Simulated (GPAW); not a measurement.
# Calculated records

```xyz
6
Lattice="-1.892 1.892 4.757 1.892 -1.892 4.757 1.892 1.892 -4.757" Properties=species:S:1:pos:R:3 pbc="T T T" subject="TiO2 (Anatase): one start, several treatments of the self-energy" method="DFT, LDA, plane waves, PAW (and 1 further level or step)" program="GPAW 26.7.0" settings_of_one_run="cutoff 600 eV, GPAW PAW setups 1.2.1 data release, 4×4×4 k-mesh, nbands 49" cost="4 runs, 1.9 min in all on 4 MPI ranks of Arm Neoverse V2, shared host (the runs of this entry)" notes="The cell and positions come from the Crystallography Open Database and are kept as given unless a step says otherwise. Bands and cutoff are finite, so the gap is not at the basis limit. The miss can reach some tenths of an eV and take either sign; the mesh is an error of its own." g0w0_godby_needs_plasmon_pole="4.442 eV" g0w0_full_frequency_hilbert_transform="4.376 eV" g0w0_multipole="4.402 eV" known_limits="not at the basis limit"
Ti    0.000    0.000    0.000
Ti    0.000    1.892    2.379
O     0.000    0.000    1.980
O     0.000    1.892    4.359
O     0.000    1.892    0.399
O     0.000    0.000    7.535
```

[Paths, hosts, dates, memory and timing lines, banners, echoed tables and standing remarks are left out of the program output.]

[Logs are printed without paths, hosts, clocks, repeated set-up lines and the standing remarks that a program may print on its own settings, such as how far it seeks lower states.]

[Runs of the session that timed out or met a known fault of the program may be left out.]

[Hosts, paths, dates, database ids (printed as entryN), source tags and the programs' standing remarks are cut or masked in the printed files.]
